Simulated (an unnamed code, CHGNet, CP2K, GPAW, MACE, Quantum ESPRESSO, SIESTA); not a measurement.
# Running void in CaCrP2O7 (66 atoms) with GPAW

Aim: run void in CaCrP2O7 (66 atoms) in GPAW and see how near its forces come to a plane-wave reference.

Method: the method is named at each step, in GPAW 26.7.0.

### Step 1. The structure

The cell holds 66 atoms: 6 Ca, 6 Cr, 12 P and 42 O. Cell: a = 12.624 Å, b = 12.998 Å, c = 6.916 Å, α = 83.1°, β = 88.4°, γ = 67.7°. It derives from CaCrP2O7 (P-1 (measured, COD)), repeated 2×2×1. P-1 (COD entry) CaCrP2O7 (cell 6.312, 6.499, 6.916, 83.12, 88.37, 67.72), 2 x 2 x 1 conventional cells, the 2 Ca, 2 Cr, 4 P, 14 O nearest the centre removed; not relaxed, displaced by a Gaussian of 0.02 Å. Then every atom was moved at random, 0.03 Å r.m.s. a Cartesian component. Nearest the centre at fractional (0.524, 0.508, 0.525): O26 at 3.97 Å, O46 at 3.97 Å, O28 at 4.14 Å, O42 at 4.23 Å, O13 at 4.24 Å, O66 at 4.28 Å, P40 at 4.39 Å, O29 at 4.41 Å.

The yardstick, on the same geometry:

| Item | Value |
| --- | --- |
| method | Kohn-Sham DFT, PBE, SSSP efficiency 1.3.0 pseudopotentials, plane waves (Quantum ESPRESSO 7.5); sssp-pbe-1.3.0-efficiency, cutoffs 60/480 Ry, Γ point |
| r.m.s. force component | 2.12 eV/Å |
| longest force | 8.834 eV/Å |
| pressure | 3.565 GPa |
| time | 14 min on 4 MPI ranks of Arm Neoverse V2, shared host |
| CPU time | 56 min |

### Step 2. PBE, LCAO dzp, h 0.18 Å

Method: Kohn-Sham DFT, PBE, PAW, atomic orbitals (dzp).

run.py

```python
import numpy as np
from ase.io import read
from gpaw import GPAW, FermiDirac

atoms = read("structure.xyz")
atoms.calc = GPAW(
    mode="lcao",
    basis="dzp",
    h=0.18,
    xc="PBE",
    kpts={"size": (1, 1, 1), "gamma": True},
    occupations=FermiDirac(0.05),
    maxiter=200,
    symmetry={"point_group": False},
    txt="gpaw.txt",
)
energy = atoms.get_potential_energy(force_consistent=True)
forces = atoms.get_forces()
print(f"energy {energy:.6f} eV")
print("forces (eV/A)")
for i, (a, f) in enumerate(zip(atoms, forces)):
    print(f"{i:4d} {a.symbol:2s} {f[0]:10.5f} {f[1]:10.5f} {f[2]:10.5f}")
print(f"Fermi level {atoms.calc.get_fermi_level():.4f} eV")
for k in range(len(atoms.calc.get_ibz_k_points())):
    for s in range(atoms.calc.get_number_of_spins()):
        e = atoms.calc.get_eigenvalues(kpt=k, spin=s)
        n = np.searchsorted(e, atoms.calc.get_fermi_level())
        print(f"k {k} spin {s} levels about the Fermi level:", np.round(e[max(n - 6, 0):n], 4).tolist(), "|", np.round(e[n:n + 6], 4).tolist())
```

structure.xyz

```xyz
66
Lattice="12.62400 0.00000 0.00000 4.92797 12.02760 0.00000 0.19673 0.81471 6.86503" Properties=species:S:1:pos:R:3:initial_magmoms:R:1 pbc="T T T"
Ca 5.23745 1.85179 2.67475 0.0
Ca 3.68381 4.96731 4.17785 0.0
Cr 2.02117 0.73762 1.03346 3.0
P 6.29213 2.91081 6.11139 0.0
P 2.68027 4.00838 0.76470 0.0
P 2.19753 1.78997 4.31158 0.0
O 5.37176 1.79211 5.33900 0.0
O 3.52187 4.94366 1.47221 0.0
O 1.40471 2.92863 5.23390 0.0
O 6.43282 1.53041 0.55655 0.0
O 2.54160 5.28443 6.18313 0.0
O 3.22031 2.69053 3.71707 0.0
O 5.74637 4.14901 3.15167 0.0
O 2.63196 0.78185 5.28985 0.0
O 1.27581 1.28319 3.30977 0.0
O 5.80990 4.27521 6.01809 0.0
O 3.15876 2.55546 0.89863 0.0
Ca 6.20884 10.93945 4.26771 0.0
Cr 4.48761 6.82816 1.06902 3.0
Cr 9.39080 12.00560 5.79518 3.0
P 5.15919 10.07403 0.82154 0.0
P 4.63746 7.92636 4.33307 0.0
P 9.33285 10.93271 2.53862 0.0
O 6.05939 10.99900 1.56282 0.0
O 3.76701 8.89848 5.19497 0.0
O 10.14787 9.86866 1.65612 0.0
O 4.85811 11.32476 6.27999 0.0
O 5.71007 8.72383 3.64828 0.0
O 5.13173 6.72303 5.23836 0.0
O 8.83177 12.06696 1.58129 0.0
O 3.69615 7.22639 3.31993 0.0
O 10.16207 11.55272 3.51050 0.0
O 8.22773 10.32569 5.99674 0.0
O 5.69636 8.49730 0.82428 0.0
Ca 11.59277 1.83751 2.62738 0.0
Cr 8.39886 0.85121 1.02879 3.0
Cr 13.20332 5.97533 5.73045 3.0
P 12.61811 2.89807 5.98480 0.0
P 8.48745 1.88810 4.35202 0.0
P 13.16723 4.94451 2.51418 0.0
O 11.76022 1.89411 5.36035 0.0
O 7.68683 2.94041 5.22676 0.0
O 13.95929 3.96314 1.68379 0.0
O 12.79271 1.60611 0.57117 0.0
O 8.97670 0.78130 5.27001 0.0
O 12.60343 6.06484 1.57333 0.0
O 7.58414 1.28710 3.33963 0.0
O 14.03623 5.53426 3.50261 0.0
O 12.14698 4.26183 6.02393 0.0
O 9.48364 2.56407 0.91030 0.0
Ca 13.95275 8.00203 2.67214 0.0
Ca 12.51894 10.98970 4.21176 0.0
Cr 15.67946 12.03143 5.77473 3.0
P 15.07471 8.86009 6.03800 0.0
P 11.45420 9.98163 0.78179 0.0
P 15.58258 10.97606 2.46915 0.0
O 14.15074 7.88745 5.32582 0.0
O 12.32107 10.99363 1.55102 0.0
O 16.45049 9.88519 1.67486 0.0
O 15.31021 7.56450 0.50959 0.0
O 11.25357 11.29356 6.28370 0.0
O 14.46695 10.13248 3.12318 0.0
O 15.10048 12.10951 1.54353 0.0
O 16.54414 11.58001 3.52657 0.0
O 14.58377 10.23631 6.00374 0.0
O 11.92083 8.50766 0.93186 0.0
```

Launch:

```bash
> OMP_NUM_THREADS=1 python run.py > output.txt
```

The program printed:

```text
energy -435.787284 eV
forces (eV/A)
   0 Ca    0.23074    1.46114    0.17210
   1 Ca    1.85863   -0.06622    0.11741
   2 Cr    0.56618    1.12593    0.03303
   3 P    -1.80055   -1.70220   -5.09454
   4 P    -1.49492   -3.45663   -2.65733
   5 P     0.76965    6.10305    1.50074
   6 O     0.00462   -0.34139    0.11623
   7 O     4.63353    5.07703    3.03279
   8 O     0.58417    0.22820   -0.67634
   9 O     2.36209   -2.29880    5.71527
  10 O    -1.21425    0.13583   -0.23549
  11 O     2.54568    1.07395   -1.17796
  12 O    -0.59690   -0.21857   -0.25851
  13 O     1.46245   -3.98334    3.19829
  14 O    -4.41636   -3.08324   -3.99885
  15 O    -2.02701    3.37231   -0.02624
  16 O    -0.02390   -1.94746   -0.37951
  17 Ca    0.32607   -1.15634    0.12814
  18 Cr    0.65207   -0.02729    0.06454
  19 Cr   -1.39207   -1.72039    0.25473
  20 P     0.95937   -6.40608   -1.46641
  21 P     3.12161   -4.35881    0.71428
  22 P    -7.30832   -5.14999   -4.24780
  23 O     2.21442    2.32546    1.29433
[...]
58 O    -2.00182   -0.50906    0.44893
  59 O     0.55991   -1.15393    4.41204
  60 O    -0.79979    0.81870   -3.79865
  61 O    -0.82512   -0.03919    0.24191
  62 O     0.23435    0.39306   -0.70025
  63 O     0.21805    0.95881    0.49189
  64 O    -2.03366    5.78881   -0.09121
  65 O     1.25876    0.89603   -0.41272
Fermi level 2.7805 eV
k 0 spin 0 levels about the Fermi level: [2.5775, 2.6416, 2.6606, 2.7174, 2.7494, 2.7685] | [2.8751, 2.9402, 3.0411, 3.1064, 3.1709, 3.3612]
k 0 spin 1 levels about the Fermi level: [1.6581, 1.7672, 1.8121, 1.9353, 1.9977, 2.1639] | [4.8379, 4.8839, 4.9447, 4.9861, 5.0368, 5.0741]
```

gpaw.txt:

```text
Input parameters:
  mode=LCAO(),
  basis={'default': 'dzp'},
  h=0.18,
  kpts=MonkhorstPack(size=(1, 1, 1), gamma=True),
  maxiter=200,
  occupations=Occupations(name='fermi-dirac', width=0.05, fixmagmom=False),
  symmetry=Symmetry(point_group=False),
  xc=XC(name='PBE')
Unit cell  # Å
| periodic |         x |         y |        z |   lengths |    angles |
|----------|-----------|-----------|----------|-----------|-----------|
|      yes | 12.624000 |  0.000000 | 0.000000 | 12.624000 | 83.119980 |
|      yes |  4.927970 | 12.027600 | 0.000000 | 12.998002 | 88.369966 |
|      yes |  0.196730 |  0.814710 | 6.865030 |  6.916003 | 67.720018 |
Number of symmetries: 1
Symmetry operations  # r_c * U_cc + t_c -> r_c
|   | kind |            matrix            |
|---|------|------------------------------|
| 0 |  E   |  1, 0, 0,  0, 1, 0,  0, 0, 1 |
BZ-sampling:
  Number of BZ points: 1
  Number of IBZ points: 1
  Monkhorst-Pack size: [1, 1, 1]
  Monkhorst-Pack shift: [0, 0, 0]
[... lines left out ...]
  Fermi-Dirac:
[... lines left out ...]
convergence criteria:
- Maximum [total energy] change in last 3 cyles: 0.0005 eV / valence electron
[... lines left out ...]
|iter:  26| -435.734244 |      c| -1.31 | +18.3177|
|iter:  27| -435.772451 |      c| -1.95 | +17.7944|
|iter:  28| -435.722560c|      c| -1.95 | +18.2623|
|iter:  29| -435.734586c|      c| -2.02 | +18.1857|
|iter:  30| -435.863885c|      c| -2.09 | +18.0452|
[...]
|iter:  52| -435.708946c|      c| -3.99 | +17.9989|
|iter:  53| -435.709152c|      c| -3.76 | +17.9988|
|iter:  54| -435.709299c|      c| -4.27c| +17.9992|
Converged in 54 steps
Energy contributions relative to reference atoms: (reference = -479910.240643)
Energy contributions:
  Kinetic:         401.812524
  Coulomb:        -343.928259
  Zero:              7.693856
  External:          0.000000
  Xc:             -501.209435
  Entropy:          -0.155970
  Spinorbit:         0.000000
  ----------------------------
  Free energy:    -435.787284
  Extrapolated:   -435.709299
dipole moment: (6.298198, 3.289084, -4.099470)  # |e|*Ang
Total magnetic moment: (0.000000, 0.000000, 17.999160)
Local magnetic moments
|        x |        y |         z |
|----------|----------|-----------|
| 0.000000 | 0.000000 |  0.002352 |  # Ca   0
| 0.000000 | 0.000000 |  0.003444 |  # Ca   1
| 0.000000 | 0.000000 |  3.359709 |  # Cr   2
[...]
| 0.000000 | 0.000000 | -0.007340 |  # O   64
| 0.000000 | 0.000000 | -0.011324 |  # O   65
Fermi level: 2.781
Eigenvalues  # (at kpt = [0.000, 0.000, 0.000])
| band index |      eig [eV] | occ [0-1] |      eig [eV] | occ [0-1] |
|------------|---------------|-----------|---------------|-----------|
|          0 |       -38.604 |     1.000 |       -38.604 |     1.000 |
|        ... |               |           |               |           |
|        197 |         1.901 |     1.000 |         4.945 |     0.000 |
|        198 |         1.907 |     1.000 |         4.986 |     0.000 |
[...]
|        211 |         2.717 |     0.780 |         5.357 |     0.000 |
|        ... |               |           |               |           |
|        259 |         9.037 |     0.000 |         9.074 |     0.000 |
Gap: 0.107 eV
Transition (v -> c):
  (s=0, k=0, n=213, [0.00, 0.00, 0.00]) -> (s=0, k=0, n=214, [0.00, 0.00, 0.00])
No difference between direct/indirect transitions
  Init:    11.171  # ╸
```

Hardware: 1 thread of Arm Neoverse V2, shared host.

Banners, paths, timers and routine set-up lines are dropped from the logs unmarked, and long logs keep their key lines alone; longer cuts are marked.

Against the reference:

- r.m.s. force component: 2.483 eV/Å
- r.m.s. difference of force components: 563.3 meV/Å
- longest difference of force vectors: 1651 meV/Å
- force difference over r.m.s. force: 26.56 %
- slope of forces against the reference's: 1.15
- correlation of force components: 0.9823

This run lies far from the reference in forces at the same functional. Basis and potentials both differ; the latter hold 408 valence electrons against the reference's 456.

Length of the force difference by element (eV/Å):

```tsv
element	atoms	mean	most
Ca	6	0.067	0.090
Cr	6	0.27	0.44
O	42	1.1	1.7
P	12	0.52	1.2
```

The surroundings of O26, picked at random, nearest first, numbered as they follow in the input and with coordinates relative to it.

```tsv
atom	x	y	z	distance (Å)	bonds	Fx	Fy	Fz (eV/Å)
O26	0.00	0.00	0.00	0.00	2	-2.64	-0.72	1.04
P55	1.31	0.11	-0.87	1.58	4	2.49	-3.75	2.02
P23	-0.82	1.06	0.88	1.60	3	-7.31	-5.15	-4.25
O66	1.77	-1.36	-0.72	2.35	2	1.26	0.90	-0.41
O58	2.17	1.12	-0.11	2.45	3	1.78	2.09	0.83
O61	0.91	0.61	-2.24	2.49	3	-0.80	0.82	-3.80
O32	0.01	1.68	1.85	2.50	3	6.67	3.97	7.04
O30	-1.32	2.20	-0.07	2.56	3	-1.08	1.56	-1.82
Cr20	-0.95	1.32	-2.73	3.18	4	-1.39	-1.72	0.25
```

Atoms are counted from 1 here, from 0 in the log.

Forces lie 27 % from the reference's.

### Step 3. PBE, plane waves 550 eV

Method: Kohn-Sham DFT, PBE, PAW, plane waves.

run.py: that of step 2 with these lines changed.

```diff
@@ -2,3 +2,4 @@
 from ase.io import read
-from gpaw import GPAW, FermiDirac
+from gpaw import GPAW, FermiDirac, PW
+from ase.parallel import parprint as print
 
@@ -6,5 +7,3 @@
 atoms.calc = GPAW(
-    mode="lcao",
-    basis="dzp",
-    h=0.18,
+    mode=PW(550),
     xc="PBE",
@@ -14,2 +13,3 @@
     symmetry={"point_group": False},
+    nbands=272,
     txt="gpaw.txt",
@@ -22,2 +22,6 @@
     print(f"{i:4d} {a.symbol:2s} {f[0]:10.5f} {f[1]:10.5f} {f[2]:10.5f}")
+stress = -atoms.get_stress(voigt=False) * 160.21766
+print("stress (GPa, compression positive)")
+for row in stress:
+    print(" ".join(f"{x:10.4f}" for x in row))
 print(f"Fermi level {atoms.calc.get_fermi_level():.4f} eV")
```

structure.xyz is that of step 2.

Launch:

```bash
> OMP_NUM_THREADS=1 mpirun -np 4 gpaw python run.py > output.txt
```

The program printed:

```text
energy -469.153825 eV
forces (eV/A)
   0 Ca    0.26030    1.50021    0.18881
   1 Ca    1.86890   -0.05336    0.06236
   2 Cr    0.56989    1.00958    0.18142
   3 P    -1.70099   -1.52829   -4.93653
   4 P    -1.33512   -3.37252   -2.43569
   5 P     0.82369    6.04578    1.34985
[...]
63 O    -0.41747    0.49486   -0.16501
  64 O    -1.54407    4.80603   -0.03919
  65 O     1.01192    1.82021   -0.53589
stress (GPa, compression positive)
   -2.8778    -1.0330     1.9932
   -1.0330    -3.8916     1.9644
    1.9932     1.9644    -0.8046
Fermi level 2.7880 eV
k 0 spin 0 levels about the Fermi level: [2.5907, 2.6336, 2.6809, 2.7347, 2.7623, 2.77] | [2.8681, 2.9344, 3.0686, 3.1128, 3.1798, 3.3952]
k 0 spin 1 levels about the Fermi level: [1.6786, 1.7597, 1.8247, 1.859, 1.9628, 2.1335] | [4.8329, 4.9243, 4.9767, 5.0234, 5.0785, 5.1075]
```

gpaw.txt:

```text
Input parameters:
  mode=PW(ecut=550.0),
  kpts=MonkhorstPack(size=(1, 1, 1), gamma=True),
  maxiter=200,
  nbands=272,
  occupations=Occupations(name='fermi-dirac', width=0.05, fixmagmom=False),
[... lines left out ...]
  Converge bands: occupied
[... lines left out ...]
  Fermi-Dirac:
[... lines left out ...]
convergence criteria:
- Maximum [total energy] change in last 3 cyles: 0.0005 eV / valence electron
[... lines left out ...]
Converged in 62 steps
[... lines left out ...]
  Free energy:    -469.153825
[... lines left out ...]
Fermi level: 2.788
[... lines left out ...]
Gap: 0.098 eV
Transition (v -> c):
  (s=0, k=0, n=213, [0.00, 0.00, 0.00]) -> (s=0, k=0, n=214, [0.00, 0.00, 0.00])
No difference between direct/indirect transitions
Stress tensor  # eV/Ang^3
|         x |         y |         z |
|-----------|-----------|-----------|
|  0.017962 |  0.006448 | -0.012441 |
|  0.006448 |  0.024290 | -0.012261 |
| -0.012441 | -0.012261 |  0.005022 |
```

Against the reference:

- r.m.s. force component: 2.182 eV/Å
- r.m.s. difference of force components: 101.5 meV/Å
- longest difference of force vectors: 352.9 meV/Å
- force difference over r.m.s. force: 4.785 %
- slope of forces against the reference's: 1.028
- correlation of force components: 0.9993
- pressure: -2.525 GPa
- pressure difference: -6.09 GPa

This run lies far from the reference in pressure at the same functional. Basis and potentials both differ; the latter hold 408 valence electrons against the reference's 456.

Against the first run (27 %), the force difference from the reference is 4.8 %.

The run ends at a pressure of -2.52 GPa, with forces up to 9.2 eV/Å.

### Step 4. PBE, LCAO sz(dzp), h 0.18 Å

Method: Kohn-Sham DFT, PBE, PAW, atomic orbitals (sz(dzp)).

run.py: that of step 3 with these lines changed.

```diff
@@ -2,4 +2,3 @@
 from ase.io import read
-from gpaw import GPAW, FermiDirac, PW
-from ase.parallel import parprint as print
+from gpaw import GPAW, FermiDirac
 
@@ -7,3 +6,5 @@
 atoms.calc = GPAW(
-    mode=PW(550),
+    mode="lcao",
+    basis="sz(dzp)",
+    h=0.18,
     xc="PBE",
@@ -13,3 +14,2 @@
     symmetry={"point_group": False},
-    nbands=272,
     txt="gpaw.txt",
@@ -22,6 +22,2 @@
     print(f"{i:4d} {a.symbol:2s} {f[0]:10.5f} {f[1]:10.5f} {f[2]:10.5f}")
-stress = -atoms.get_stress(voigt=False) * 160.21766
-print("stress (GPa, compression positive)")
-for row in stress:
-    print(" ".join(f"{x:10.4f}" for x in row))
 print(f"Fermi level {atoms.calc.get_fermi_level():.4f} eV")
```

structure.xyz is that of step 3.

Launch:

```bash
> OMP_NUM_THREADS=1 python run.py > output.txt
```

The program printed:

```text
energy -297.762756 eV
forces (eV/A)
   0 Ca    0.29415    0.77380   -0.18232
   1 Ca    0.94536    0.06880    0.37974
   2 Cr    1.19417    1.13589    0.55931
   3 P    -1.06082   -2.92678   -6.37280
   4 P    -3.06821   -4.39096   -3.05084
   5 P     0.64997    6.85640    2.23800
   6 O    -3.22604   -4.43415   -2.39631
   7 O     9.12923   10.35347    6.66973
   8 O     2.86714    2.38799   -0.88249
   9 O     4.36996   -5.08241   12.37349
  10 O    -2.65561    2.18712   -6.49824
  11 O     7.70463    5.69078   -4.08051
  12 O    -0.45420   -0.14551   -0.18166
  13 O     3.72678   -9.11992    7.62851
  14 O    -9.07508   -5.51524   -8.54864
  15 O    -5.28224   11.31504   -0.61124
  16 O     1.95122   -8.45919    0.18935
  17 Ca   -0.66678   -1.24560   -0.20484
  18 Cr    0.18454   -0.13974    0.52497
  19 Cr   -0.74525   -1.17588   -0.17974
  20 P     1.52195   -7.40372   -1.95600
  21 P     2.83353   -2.99829    1.23414
  22 P   -13.30451  -10.76697   -2.78204
  23 O     6.44762    7.09934    4.80896
[...]
58 O    -3.19974   -3.67871    0.53841
  59 O     2.77027   -3.49344   10.67148
  60 O    -3.11038    3.18047  -10.25026
  61 O    -5.45168   -3.78156    2.89677
  62 O    -1.88393    5.54121   -4.38602
  63 O     4.24261    3.50030    4.46110
  64 O    -4.12006   12.72513   -0.31359
  65 O     3.67603   -5.63192    0.36887
Fermi level 3.3930 eV
k 0 spin 0 levels about the Fermi level: [3.0343, 3.1141, 3.2134, 3.2715, 3.3269, 3.3588] | [3.4147, 3.4781, 3.5084, 3.5819, 3.7858, 3.8829]
k 0 spin 1 levels about the Fermi level: [2.2528, 2.3689, 2.6942, 2.7412, 2.9222, 3.0751] | [5.0796, 5.1383, 5.1728, 5.1986, 5.2163, 5.2463]
```

gpaw.txt:

```text
Input parameters:
  mode=LCAO(),
  basis={'default': 'sz(dzp)'},
  h=0.18,
  kpts=MonkhorstPack(size=(1, 1, 1), gamma=True),
  maxiter=200,
  occupations=Occupations(name='fermi-dirac', width=0.05, fixmagmom=False),
  symmetry=Symmetry(point_group=False),
  xc=XC(name='PBE')
Unit cell  # Å
| periodic |         x |         y |        z |   lengths |    angles |
[... lines left out ...]
  Fermi-Dirac:
[... lines left out ...]
convergence criteria:
- Maximum [total energy] change in last 3 cyles: 0.0005 eV / valence electron
[... lines left out ...]
Converged in 44 steps
[... lines left out ...]
  Free energy:    -297.762756
[... lines left out ...]
Fermi level: 3.393
[... lines left out ...]
|------------|---------------|-----------|---------------|-----------|
|          0 |       -37.443 |     1.000 |       -37.445 |     1.000 |
|        ... |               |           |               |           |
|        196 |         2.407 |     1.000 |         5.138 |     0.000 |
|        197 |         2.451 |     1.000 |         5.173 |     0.000 |
[...]
|        211 |         3.327 |     0.790 |         5.569 |     0.000 |
|        ... |               |           |               |           |
|        259 |         9.945 |     0.000 |         9.979 |     0.000 |
Gap: 0.056 eV
Transition (v -> c):
  (s=0, k=0, n=212, [0.00, 0.00, 0.00]) -> (s=0, k=0, n=213, [0.00, 0.00, 0.00])
No difference between direct/indirect transitions
```

Hardware: 1 thread.

Against the reference:

```yaml
r_m_s_force_component: 5.099 eV/Å
r_m_s_difference_of_force_components: 3632 meV/Å
longest_difference_of_force_vectors: 10070 meV/Å
force_difference_over_r_m_s_force: 171.3 %
slope_of_forces_against_the_reference_s: 1.924
correlation_of_force_components: 0.8002
```

This is a coarse setting, run to see what it loses.

Against the first run (27 %), the force difference from the reference is 171 %, with 330 basis functions against 966: the smaller basis costs accuracy.

(Part 1 of 2 ends here.)

[Also dropped from logs without a mark: logging warnings of Python, and SIESTA's first energy breakdown and zero terms.]

[Logs are printed without paths, hosts, clocks, repeated set-up lines and the standing remarks that a program may print on its own settings, such as how far it seeks lower states.]

[Hosts, paths, dates, database ids (printed as entryN), source tags and the programs' standing remarks are cut or masked in the printed files.]
